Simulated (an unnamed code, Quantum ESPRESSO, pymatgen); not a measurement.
**Which functional reproduces the cell of Rb2IrF6?**

The experiment: a structure determination of Rb2IrF6 (doi:10.1107/S1600536807059995, 2007; from the Crystallography Open Database) gives coordinates of symmetry P-3m1 and, in the standard setting, a = 5.9718 Å, c = 4.7939 Å, at 296 K. The entry comes from a compilation or from a paper whose title names another subject. No second independent entry passed a screen for date, conditions and known doubts. An edge of 5.9777 Å at 295 K is reported in arxiv:1709.09027. The calculations give a static lattice, without the thermal and zero-point expansion that the measured cell holds, so a cell somewhat smaller than measured can be the better one. How near does each level of theory come, and at what cost?

Program: the unnamed code. Level of theory: plane-wave DFT, scalar-relativistic, without spin-orbit coupling; levels PBEsol, LDA, r2SCAN, r2SCAN+rVV10 and PBEsol-D3(BJ), program as each step says. Results are calculated unless marked as measured.

### 1. Set-up

It takes space group P-3m1 (No. 164, trigonal). The conventional cell has a = 5.972 Å, b = 5.972 Å, c = 4.794 Å, α = 90.00°, β = 90.00°, γ = 120.00°. Nearest to Rb lie 12 F at 2.95 to 3.08 Å. Nearest to Ir lie 6 F at 1.93 Å. Nearest to F lie 1 Ir at 1.93 Å and 4 Rb at 2.95 to 3.08 Å. Farther neighbours and most contacts between anions are not listed.

### 2. PBEsol, the base run

PBEsol is the base level; it sets the cell against which the other runs are read. The cutoff is 420 eV.

File input.yaml:

```yaml
crystal:
  lattice:
    - [5.9718, 0.0, 0.0]
    - [-2.9859, 5.1717305063, 0.0]
    - [0.0, 0.0, 4.7939]
  atoms:
    - { symbol: Rb, position: [0.6666666667, 0.3333333333, 0.20338] }
    - { symbol: Rb, position: [0.3333333333, 0.6666666667, 0.79662] }
    - { symbol: Ir, position: [0.0, 0.0, 0.5] }
    - { symbol: F, position: [0.1565, 0.313, 0.2798] }
    - { symbol: F, position: [0.687, 0.8435, 0.2798] }
    - { symbol: F, position: [0.1565, 0.8435, 0.2798] }
    - { symbol: F, position: [0.313, 0.1565, 0.7202] }
    - { symbol: F, position: [0.8435, 0.687, 0.7202] }
    - { symbol: F, position: [0.8435, 0.1565, 0.7202] }
kpoints:
  mp_grid: { grid: [5, 5, 6] }
scf:
  occupations: { method: fermi_dirac, width: 0.05 }
hamiltonian:
  xc: pbesol
  pseudopotentials: { kind: paw, paw: { folder: soft_1 }, xc_functional: pbe }
relax:
  f_tol: 0.01
  max_steps: 60
  cell: { stress_tol: 0.02 }
output:
  forces: true
  stress: true
  write_density: true
  write_potential: true
  elf: true
  volumetric_format: npy
```

Started as:

```bash
dft run input.yaml --threads 4 --pin off --max-ram 16384MiB --backend cpu --events-out ev --progress --plain --runs-dir out
```

Numbers of over 12 decimals in the logs are rounded to 6 here.

The program printed:

```text
Engine: dft, aarch64-unknown-linux-gnu
Pseudopotentials: kind: paw
Pseudopotential: Rb, paw, valence charge 9, recommended cutoff 420 eV (normal), soft_1/Rb.paw
Pseudopotential: Ir, paw, valence charge 17, recommended cutoff 420 eV (normal), soft_1/Ir.paw
Pseudopotential: F, paw, valence charge 7, recommended cutoff 420 eV (normal), soft_1/F.paw
Functional definition: PBEsol
  exchange = pbesol_x
  correlation = pbesol_c
Crystal: 9 atoms, lattice volume = 148.057 Å³
Basis set: ecut = 420 eV, 2873 PW (Γ), exchange–correlation on 80×80×72 points (8 copies of the dense FFT grid, shifted against one another)
Bands: 48, of which v1, the nominal top of the filled ones, is band 39 counted from 1 (38 counted from 0)
Symmetry: 12 space group operations
Space group: P-3m1 (ITA 164), of the structure as read, at distance tolerance 5.3e-5 Å
k-points: 24 of 150
Non-local potential: Rb, projectors of the file, l = 0: 3, l = 1: 2, l = 2: 2
Non-local potential: Ir, projectors of the file, l = 0: 3, l = 1: 2, l = 2: 2, l = 3: 1
Non-local potential: F, projectors of the file, l = 0: 2, l = 1: 2, l = 2: 1
PAW form: soft (Blöchl's): semilocal exchange-correlation on the pseudo side does not see the compensation charge
PAW frozen core: Rb, regenerated for the run's functional, and the local potential with it (the file was generated under x = pbe(κ = 0.804, μ = 0.219515), c = pbe(β = 0.066725))
PAW frozen core: Ir, regenerated for the run's functional, and the local potential with it (the file was generated under x = pbe(κ = 0.804, μ = 0.219515), c = pbe(β = 0.066725))
PAW frozen core: F, regenerated for the run's functional, and the local potential with it (the file was generated under x = pbe(κ = 0.804, μ = 0.219515), c = pbe(β = 0.066725))
PAW one-centre angular grid: Rb, 110 points (default); XC on 64 Gauss nodes
PAW one-centre angular grid: Ir, 590 points (default); XC on 64 Gauss nodes
PAW one-centre angular grid: F, 110 points (default); XC on 64 Gauss nodes
Initial density: superposition of atomic densities (chi_scale 0.1, normalization cell, long waves kept (reshape's long-wave potential 0.02 eV rms))
Initial wavefunctions: pseudopotential atomic-orbital guess
Functional: x = pbesol(κ = 0.804, μ = 0.123457), c = pbesol(β = 0.046)
SCF iter   1: F=—  HF=-23048.786516 eV  |F-HF|=—  |Δ(HF+E_count)|=         —  Δρ=1.58e-1  dr2=3.15e1  ethr=3.10e-3  ⟨swp⟩=7.0  Hψ=4682  notcnv=0  defer=3
preconditioner: auto → Kerker (q_TF=auto, 2.447 Å⁻¹)  [metal: Δε(μ)=0.012 eV  Ē_g=13.560 eV  σ=0.050 eV  W_gap=0.06  n_scr=32 (ndim 8)  ℏωp=24.6 eV  f_vac=0.006  D(μ)=8.50/eV (n_scr^D=82)]
SCF iter   2: F=—  HF=-23042.378178 eV  |F-HF|=—  |Δ(HF+E_count)|=    6.41e0  Δρ=5.69e-2  dr2=6.27e0  ethr=3.10e-3  ⟨swp⟩=3.1  Hψ=2485  notcnv=0  defer=43
SCF iter   3: F=—  HF=-23040.562202 eV  |F-HF|=—  |Δ(HF+E_count)|=    1.82e0  Δρ=1.74e-2  dr2=1.17e0  ethr=3.10e-3  ⟨swp⟩=3.0  Hψ=2250  notcnv=0  defer=56
SCF iter   4: F=—  HF=-23040.073538 eV  |F-HF|=—  |Δ(HF+E_count)|=   4.89e-1  Δρ=9.47e-3  dr2=2.25e-1  ethr=1.52e-3  ⟨swp⟩=3.4  Hψ=2257  notcnv=0  defer=61
SCF iter   5: F=—  HF=-23040.036645 eV  |F-HF|=—  |Δ(HF+E_count)|=   3.69e-2  Δρ=1.54e-2  dr2=1.56e-1  ethr=2.92e-4  ⟨swp⟩=3.6  Hψ=1992  notcnv=0  defer=61
SCF iter   6: F=—  HF=-23040.014868 eV  |F-HF|=—  |Δ(HF+E_count)|=   2.18e-2  Δρ=3.98e-3  dr2=1.72e-2  ethr=2.03e-4  ⟨swp⟩=2.0  Hψ=1210  notcnv=0  defer=61
SCF iter   7: F=—  HF=-23040.017424 eV  |F-HF|=—  |Δ(HF+E_count)|=   2.56e-3  Δρ=7.87e-4  dr2=2.35e-3  ethr=2.24e-5  ⟨swp⟩=3.0  Hψ=2183  notcnv=0  defer=61
SCF iter   8: F=—  HF=-23040.018675 eV  |F-HF|=—  |Δ(HF+E_count)|=   1.25e-3  Δρ=3.11e-4  dr2=2.83e-4  ethr=3.05e-6  ⟨swp⟩=2.0  Hψ=1923  notcnv=0  defer=61
SCF iter   9: F=—  HF=-23040.018825 eV  |F-HF|=—  |Δ(HF+E_count)|=   1.50e-4  Δρ=1.01e-4  dr2=1.95e-5  ethr=3.67e-7  ⟨swp⟩=2.0  Hψ=1718  notcnv=0  defer=61
SCF iter  10: F=—  HF=-23040.018808 eV  |F-HF|=—  |Δ(HF+E_count)|=   1.70e-5  Δρ=3.48e-5  dr2=3.14e-6  ethr=2.54e-8  ⟨swp⟩=2.0  Hψ=1668  notcnv=0  defer=61
SCF iter  11: F=—  HF=-23040.018810 eV  |F-HF|=—  |Δ(HF+E_count)|=   1.44e-6  Δρ=9.94e-6  dr2=3.64e-7  ethr=4.08e-9  ⟨swp⟩=2.0  Hψ=1644  notcnv=0  defer=61
SCF iter  12: F=-23040.018810 eV  HF=-23040.018810 eV  |F-HF|=5.37e-9  |Δ(HF+E_count)|=   2.02e-7  Δρ=2.72e-6  dr2=2.41e-8  ethr=1.30e-10  ⟨swp⟩=8.2  Hψ=7405  notcnv=0
SCF 1 converged in 12 iterations: F = -23040.018810 eV  dr2 = 2.41e-8
  greatest PAW one-centre occupation: 1.000 electrons in one spin orbital (limit 2), on the Ir atom at site 2 (counted from 0), in its partial waves of l = 0
relax step   1: F+E_penalty+E_count = -23040.01880973 eV  Δ(F+E_penalty+E_count) = +0.000e0 eV  max|allowed force component| = 3.048e-1 eV/Å  Δτ_max = 0.0000 Å  P = +1.059 GPa  Ω = 148.057 Å³  (12 SCF iters, dr2 threshold 1.00e-7 eV, accepted)
[...]
relax step   2: F+E_penalty+E_count = -23040.04237347 eV  Δ(F+E_penalty+E_count) = -2.356e-2 eV  max|allowed force component| = 3.036e-2 eV/Å  Δτ_max = 0.0626 Å  P = +0.455 GPa  Ω = 144.829 Å³  energy of the carried Pulay correction = +6.399e-3 eV  (9 SCF iters, dr2 threshold 9.00e-7 eV, accepted)
[...]
relax step   3: F+E_penalty+E_count = -23040.04168249 eV  Δ(F+E_penalty+E_count) = +6.910e-4 eV  max|allowed force component| = 7.720e-3 eV/Å  Δτ_max = 0.0187 Å  P = +0.059 GPa  Ω = 146.547 Å³  energy of the carried Pulay correction = +2.977e-3 eV  (8 SCF iters, dr2 threshold 6.12e-7 eV, accepted)
[...]
relax step   4: F+E_penalty+E_count = -23040.04150881 eV  Δ(F+E_penalty+E_count) = +1.737e-4 eV  max|allowed force component| = 5.606e-4 eV/Å  Δτ_max = 0.0010 Å  P = +0.004 GPa  Ω = 146.645 Å³  energy of the carried Pulay correction = +2.782e-3 eV  (8 SCF iters, dr2 threshold 9.09e-9 eV, accepted)
[...]
relax step   5: F+E_penalty+E_count = -23040.03879702 eV  Δ(F+E_penalty+E_count) = +2.712e-3 eV  max|allowed force component| = 4.721e-4 eV/Å  Δτ_max = 0.0000 Å  P = -0.033 GPa  Ω = 146.645 Å³  stress off target by 4.40e-2 GPa  SCF on the basis re-selected at this cell (its energy is not comparable with the rows above)  (9 SCF iters)
[...]
relax step   6: F+E_penalty+E_count = -23040.03912786 eV  Δ(F+E_penalty+E_count) = -3.308e-4 eV  max|allowed force component| = 7.831e-4 eV/Å  Δτ_max = 0.0008 Å  P = -0.003 GPa  Ω = 146.490 Å³  energy of the carried Pulay correction = +3.052e-4 eV  (8 SCF iters, dr2 threshold 4.85e-9 eV, accepted)
[...]
relax step   7: F+E_penalty+E_count = -23040.03884387 eV  Δ(F+E_penalty+E_count) = +2.840e-4 eV  max|allowed force component| = 7.706e-4 eV/Å  Δτ_max = 0.0000 Å  P = -0.005 GPa  Ω = 146.490 Å³  stress off target by 1.02e-2 GPa  SCF on the basis re-selected at this cell (its energy is not comparable with the rows above)  (7 SCF iters)
basis re-selected at this cell: Δ(F+E_penalty+E_count) = +2.840e-4 eV, ΔP = -0.002 GPa vs the last step (what re-selecting the basis moved, of the pressure what is left beyond the Pulay correction that the steps carried, after the strain that the cell walked since its last selection, with what the two solves' SCF thresholds leave and, on support functions, any second-order correction that the steps lacked; it is no m [...]
SCF converged after 7 iterations
Free energy (F): -23040.038844 eV
Harris-Foulkes:  -23040.038844 eV  (|F-HF|=1.46e-11)
Internal energy: -23039.926316 eV  (E = F + TS)
E sigma→0 (E₀):  -23039.982580 eV
Entropy (-TS):   -0.112528 eV (-12.503 meV/atom)
Fermi energy:    5.308324 eV
--- Per-component energies (eV) ---
  E_band       = -725.286746
  E_kinetic    = 2079.899655
  E_local      = -7708.384107  (includes V_loc(G=0)·N_el)
  E_nonlocal   = 1097.169380
  E_hartree    = 2850.460157
  E_xc         = -926.728192
  E_vxc        = -1096.825870  (∫ρ·V_xc dr)
  E_paw        = -15463.303041  (= ΣΔE_a)
  E_vpaw       = -798.070558  (= ΣTr[D̂ρ^β])
  E_aug_tail   = 0.004458  (compensation charges beyond the density's cutoff)
  E_ewald      = -4969.811972
  E_core_change = 0.767347  (= ΣΔE_core)
  E_smearing   = -0.112528  (= −TS)
  E_closure    = -0.000000  (closes the sum)
  Σ components = -23040.038844   (vs F -23040.038844, Δ=0.00e0)
--- Forces (eV/Å), atoms counted from 1 ---
  atom   1  Rb    -0.00000000     0.00000000    -0.00024177
  atom   2  Rb     0.00000000    -0.00000000     0.00024177
  atom   3  Ir    -0.00000000     0.00000000     0.00000000
  atom   4  F     -0.00000000    -0.00035009    -0.00077058
  atom   5  F      0.00030319     0.00017505    -0.00077058
  atom   6  F     -0.00030319     0.00017505    -0.00077058
  atom   7  F     -0.00030319    -0.00017505     0.00077058
  atom   8  F      0.00000000     0.00035009     0.00077058
  atom   9  F      0.00030319    -0.00017505     0.00077058
  max |Σ_I F_I| component: 3.25e-18 eV/Å
--- Stress (GPa, compression-positive) ---
       -0.010241       0.000000       0.000000
        0.000000      -0.010241      -0.000000
        0.000000      -0.000000       0.005286
  P = ⅓ Tr σ = -0.0051 GPa (-0.051 kbar)
--- Band table (eV; the first three rows and the last of 24) ---
  k-point 0: bands = [... 35 lower, 2.1818, 5.0988, 5.1918, 5.1918, 8.6385, 8.6385, 9.6311, 13.0272, ... 5 higher]
  k-point 1: bands = [... 35 lower, 2.1569, 5.1231, 5.1789, 5.1789, 8.6232, 8.6232, 9.9787, 13.0024, ... 5 higher]
  k-point 2: bands = [... 35 lower, 2.1755, 5.1528, 5.1528, 5.1656, 8.5835, 8.5835, 10.8603, 12.6870, ... 5 higher]
  k-point 23: bands = [... 35 lower, 2.1294, 5.1282, 5.2160, 5.3152, 8.3620, 8.5101, 12.4788, 13.0232, ... 5 higher]
--- Relaxed structure (5 steps of the walk, 5 accepted, 2 SCFs on fresh bases) ---
  F+E_penalty+E_count = -23040.03884387 eV   max|allowed force component| = 7.706e-4 eV/Å   (the final SCF, on the basis selected at the relaxed cell)
  cell:  # Å, volume = 146.4898 Å³
    - [5.939534, 0.0, -3.989939337611181e-18]
    - [-2.969767, 5.143787, 1.9949696688055903e-18]
    - [-3.202948891558835e-18, 0, 4.794818]
  atoms:
    - { symbol: Rb, position: [0.666667, 0.333333, 0.212737] }
    - { symbol: Rb, position: [0.333333, 0.666667, 0.787263] }
    - { symbol: Ir, position: [2.279332109747348e-19, 3.197011737218508e-19, 0.5] }
    - { symbol: F, position: [0.158568, 0.317135, 0.278606] }
    - { symbol: F, position: [0.682865, 0.841432, 0.278606] }
    - { symbol: F, position: [0.158568, 0.841432, 0.278606] }
    - { symbol: F, position: [0.317135, 0.158568, 0.721394] }
    - { symbol: F, position: [0.841432, 0.682865, 0.721394] }
    - { symbol: F, position: [0.841432, 0.158568, 0.721394] }
```

Wall time 25 s (4 threads of Arm Neoverse V1, shared host); peak memory 0.5 GiB; 95 s of CPU time.

The PAW files were generated with PBE; the program regenerates their frozen core and local potential for this functional.

The steps of the relaxation:

| step | energy less that of the first step (eV) | largest force component (eV/Å) | pressure (GPa) | volume (Å³) |
| --- | --- | --- | --- | --- |
| 1 | 0.0000 | 0.3048 | 1.06 | 148.06 |
| 2 | -0.0236 | 0.0304 | 0.46 | 144.83 |
| 3 | -0.0229 | 0.0077 | 0.06 | 146.55 |
| 4 | -0.0227 | 0.0006 | 0.00 | 146.65 |
| 5* | -0.0200 | 0.0005 | -0.03 | 146.65 |
| 6 | -0.0203 | 0.0008 | 0.00 | 146.49 |
| 7* | -0.0200 | 0.0008 | -0.01 | 146.49 |

Relaxation steps marked * repeat the geometry before them on a plane-wave basis chosen anew for their cell, so energy and pressure can jump there.

Forces are held to the 12 operations that the run works with; a distortion that breaks them can't arise in this run.

| conventional cell, symmetrised | before | after | change |
| --- | --- | --- | --- |
| a (Å) | 5.972 | 5.940 | -0.5 % |
| b (Å) | 5.972 | 5.940 | -0.5 % |
| c (Å) | 4.794 | 4.795 | +0.0 % |
| volume (Å³/atom) | 16.45 | 16.28 | -1.1 % |

The atoms that moved most (Å, as changes of fractional coordinates times the final cell):

| atom | dx | dy | dz | length |
| --- | --- | --- | --- | --- |
| Rb1 | 0.000 | 0.000 | 0.045 | 0.045 |
| Rb2 | 0.000 | 0.000 | -0.045 | 0.045 |
| F9 | -0.018 | 0.011 | 0.006 | 0.022 |
| F8 | 0.000 | -0.021 | 0.006 | 0.022 |
| F6 | 0.018 | -0.011 | -0.006 | 0.022 |
| F4 | 0.000 | 0.021 | -0.006 | 0.022 |
| F7 | 0.018 | 0.011 | 0.006 | 0.022 |
| F5 | -0.018 | -0.011 | -0.006 | 0.022 |

Final coordinates:

```cif
data_structure
_symmetry_space_group_name_H-M 'P 1'
_symmetry_Int_Tables_number 1
_cell_length_a 5.9395
_cell_length_b 5.9395
_cell_length_c 4.7948
_cell_angle_alpha 90.000
_cell_angle_beta 90.000
_cell_angle_gamma 120.000
_cell_volume 146.49
loop_
_atom_site_label
_atom_site_type_symbol
_atom_site_fract_x
_atom_site_fract_y
_atom_site_fract_z
_atom_site_occupancy
Rb1 Rb 0.66667 0.33333 0.21274 1
Rb2 Rb 0.33333 0.66667 0.78726 1
Ir3 Ir 0.00000 0.00000 0.50000 1
F4 F 0.15857 0.31714 0.27861 1
F5 F 0.68286 0.84143 0.27861 1
F6 F 0.15857 0.84143 0.27861 1
F7 F 0.31714 0.15857 0.72139 1
F8 F 0.84143 0.68286 0.72139 1
F9 F 0.84143 0.15857 0.72139 1
```

Conventional cell: a = 5.9395 Å (-0.54 %), c = 4.7948 Å (+0.02 %); volume 16.277 Å³ an atom.

PBEsol: volume error -1.1 %.

Valence density in the ac plane at fractional y = 0.317, with atoms of Rb and F within 0.2 Å of it. It is the smooth field of the valence electrons, not physical close to the nuclei.

Ten steps, logarithmic in the rise over the least value, from '0' (0 e/Å³) to '9' (11 e/Å³), each cell a mean:
```
0000000001111000
1000012100000111
2000123210000233
2100133310000233
1000112200000122
0111100000000000
1344210012332100
3688520135554200
3799620246665311
2677410246565410
1233200145665310
0000000023443100
```
Columns run along a (5.9 Å), rows up along c (4.8 Å). Atoms in or near the plane, at fractional coordinates: Rb at (0.67, 0.21), F at (0.16, 0.28).

Electrostatic potential energy in the ac plane at fractional y = 0.317, with atoms of Rb and F within 0.2 Å of it. With pseudopotentials it is smooth inside the atoms' cores, unlike the true potential.

Ten even steps from '_' (-79 eV) to '@' (11 eV), each cell a mean:
```
@@@@@@@@@@@@@@@@@@@@@@@@@@@@@@@@
@@@@@@@@@@@@@@@@@@@@@@@@@@@@@@@@
@@@@@@@@@@@@@@@@@@@@@@@@@@@@@@@@
@@@@@@@@@@@@@@@@@@@@@@@@@@@@@@@@
@@@@@@@@@@@@@@@@@@@@@@@@@@@@@@@@
@@@@@@@@@@@@@@@@@@@@@@@@@@@@@@@@
@@@@%%@@@@@@@@@@@@@@%%%%@@@@@@@@
@@##++++%%@@@@@@%%**==++##@@@@@@
@@**====##@@@@@@##..____==%%@@@@
@@##++**@@@@@@@@##______--%%@@@@
@@@@@@@@@@@@@@@@%%==..::**%%@@@@
@@@@@@@@@@@@@@@@@@%%%%%%%%@@@@@@
```
Columns run along a (5.9 Å; values clipped at the 3rd and 97th percentile), rows up along c (4.8 Å). Atoms in or near the plane, at fractional coordinates: Rb at (0.67, 0.21), F at (0.16, 0.28).

### 3. LDA

LDA binds too strongly as a rule, so it should give a small cell.

Edit input.yaml of step 2 so:

```diff
@@ -20,3 +20,3 @@
 hamiltonian:
-  xc: pbesol
+  xc: lda
   pseudopotentials: { kind: paw, paw: { folder: soft_1 }, xc_functional: pbe }
@@ -29,5 +29 @@
   stress: true
-  write_density: true
-  write_potential: true
-  elf: true
-  volumetric_format: npy
```

The program printed:

```text
[...]
Crystal: 9 atoms, lattice volume = 148.057 Å³
Basis set: ecut = 420 eV, 2873 PW (Γ)
Bands: 48, of which v1, the nominal top of the filled ones, is band 39 counted from 1 (38 counted from 0)
Symmetry: 12 space group operations
[...]
k-points: 24 of 150
[...]
- { symbol: Rb, position: [0.333333, 0.666667, 0.787318] }
    - { symbol: Ir, position: [0, -4.600435833155956e-19, 0.500000] }
    - { symbol: F, position: [0.161988, 0.323977, 0.271480] }
    - { symbol: F, position: [0.676023, 0.838012, 0.271480] }
    - { symbol: F, position: [0.161988, 0.838012, 0.271480] }
    - { symbol: F, position: [0.323977, 0.161988, 0.728520] }
    - { symbol: F, position: [0.838012, 0.676023, 0.728520] }
    - { symbol: F, position: [0.838012, 0.161988, 0.728520] }
[key lines of the parts left out:]
SCF converged after 6 iterations
Free energy (F): -22771.754326 eV
Fermi energy:    6.137294 eV
P = ⅓ Tr σ = -0.0040 GPa (-0.040 kbar)
```

The job ended after 35 s (4 threads; peak memory 0.48 GiB; 2.2 min of CPU time).

Conventional cell: a = 5.7787 Å (-3.23 %), c = 4.5749 Å (-4.57 %); volume 14.701 Å³ an atom.

LDA: volume error -10.6 %, against -1.1 % for PBEsol; the edges move by 4.59 % at most.

### 4. r2SCAN

One rung up, r2SCAN tells covalent, metallic and weak bonds apart. The cutoff is 500 eV.

Edit input.yaml of step 3 so:

```diff
@@ -20,4 +20,4 @@
 hamiltonian:
-  xc: lda
-  pseudopotentials: { kind: paw, paw: { folder: soft_1 }, xc_functional: pbe }
+  xc: r2scan
+  pseudopotentials: { kind: paw, paw: { folder: soft_1 } }
 relax:
```

The program printed:

```text
[...]
Crystal: 9 atoms, lattice volume = 148.057 Å³
Basis set: ecut = 500 eV, 3737 PW (Γ), exchange–correlation on 180×180×144 points (64 copies of the dense FFT grid, shifted against one another)
Bands: 48, of which v1, the nominal top of the filled ones, is band 39 counted from 1 (38 counted from 0)
Symmetry: 12 space group operations
[...]
k-points: 24 of 150
[...]
- { symbol: Rb, position: [0.333333, 0.666667, 0.789880] }
    - { symbol: Ir, position: [-2.0499184325669495e-19, 0, 0.5] }
    - { symbol: F, position: [0.158464, 0.316928, 0.276246] }
    - { symbol: F, position: [0.683072, 0.841536, 0.276246] }
    - { symbol: F, position: [0.158464, 0.841536, 0.276246] }
    - { symbol: F, position: [0.316928, 0.158464, 0.723754] }
    - { symbol: F, position: [0.841536, 0.683072, 0.723754] }
    - { symbol: F, position: [0.841536, 0.158464, 0.723754] }
[key lines of the parts left out:]
SCF converged after 5 iterations
Free energy (F): -23368.872166 eV
Fermi energy:    4.896939 eV
P = ⅓ Tr σ = 0.0086 GPa (0.086 kbar)
```

Run time: 48 s. Hardware: 4 threads; peak memory 0.77 GiB; 3.1 min of CPU time.

The PAW files were generated with PBE; the program regenerates their frozen core for this functional.

Conventional cell: a = 5.9476 Å (-0.41 %), c = 4.7550 Å (-0.81 %); volume 16.185 Å³ an atom.

r2SCAN: volume error -1.6 %, against -1.1 % for PBEsol; the edges move by 0.83 % at most.

[end of part 1 of 2]

[Logs are printed without paths, hosts, clocks, repeated set-up lines and the standing remarks that a program may print on its own settings, such as how far it seeks lower states.]

[Hosts, paths, dates, database ids (printed as entryN), source tags and the programs' standing remarks are cut or masked in the printed files.]

[Quantum ESPRESSO's closing line is left out.]

[This study's Quantum ESPRESSO runs used version 7.5.]
